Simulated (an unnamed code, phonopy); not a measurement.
# SnTe: energy less the reference against volume, fitted and tested on a withheld row

The database entry behind the starting cell differs from later determinations by our own check (about 0.3 % short), so it need not match the best structure at ambient conditions.

System: SnTe, 1 Sn and 1 Te in the cell, space group Fm-3m. From the study “Grüneisen parameters and expansion of SnTe (Fm-3m)”.

Method: DFT LDA, scalar-relativistic, plane waves, PAW; PAW set soft_1 (unnamed code). Settings shared by all rows: cutoff 420 eV, Gaussian occupations. Imaginary modes appear at V/V0 = 1.03 and 1.05, so too few stable volumes remain for a free-energy fit. The gap is near zero in part of this series and the runs use smearing, so partly filled states at the band edge can make or hide a soft mode on these k-meshes; denser meshes were not tried.

The table, with one value held back:

```
volume (Å³/atom)  energy less the reference (meV/atom)
          29.399                                  4.55
          29.854                                  1.11
          30.308                                  0.00
          30.763                                  1.05
          31.218                                     ?
          31.824                                 10.95
```

What energy less the reference should the row at volume = 31.218 Å³/atom hold? Fit a suitable law to the other rows.

**Law.** Energy against volume follows the Birch–Murnaghan form, which is a polynomial in the Eulerian strain: second order (which fixes B′ at 4), a parabola in t = (V/30.763)^(−2/3) − 1. In symbols, E = c0 + c1 t + c2 t², with energy less the reference in meV/atom.

**Fit.** Least squares on 5 rows gives c0 = 1.0397, c1 = -208.503 and c2 = 10512.7.

| volume (Å³/atom) | t | computed | fit | computed − fit |
| --- | --- | --- | --- | --- |
| 29.399 | 0.030696 | 4.55 | 4.545 | 0.005 |
| 29.854 | 0.020197 | 1.11 | 1.117 | -0.007 |
| 30.308 | 0.0099835 | 0.00 | 0.006 | -0.006 |
| 30.763 | 0 | 1.05 | 1.040 | 0.010 |
| 31.824 | -0.022352 | 10.95 | 10.952 | -0.002 |

The slope vanishes at t = 0.009917, so the minimum lies at V = 30.763 × (1 + t)^(−3/2) = 30.31 Å³/atom. There B = V d²E/dV² = (4/9)(1 + t)² (d²E/dt²) / V = 50.4 GPa.

**Prediction.** At volume = 31.218 Å³/atom, t = -0.0097404, so the law predicts 4.068 meV/atom. The computed value is 4.08 meV/atom, 0.012 above the prediction. The row lies between fitted rows, so this is an interpolation. The miss is 1.8 times the rms residual of the fit, 0.007.

Measured cost of this study's runs, whether or not they are used above (unnamed code, LDA, SnTe, 2 atoms, cutoff 420 eV), all on 8 threads of Arm Neoverse V1, shared host:

| run | k-mesh | q-mesh | runs | wall time |
| --- | --- | --- | --- | --- |
| SCF | 6×6×6 | – | 1 | 0.95 s |
| cell relaxation | 10×10×10 | – | 1 | 2.5 s |
| cell relaxation | 12×12×12 | – | 1 | 3.3 s |
| DFPT phonons | 12×12×12 | 4×4×4 | 6 | 3.9 to 4.5 min each |
| SCF | 12×12×12 | – | 5 | 0.76 to 1.4 s each |

[Logs are printed without paths, hosts, clocks, repeated set-up lines and the standing remarks that a program may print on its own settings, such as how far it seeks lower states.]

[Hosts, paths, dates, database ids (printed as entryN), source tags and the programs' standing remarks are cut or masked in the printed files.]

[A step with changed settings may run another functional than the one named; its input shows which.]
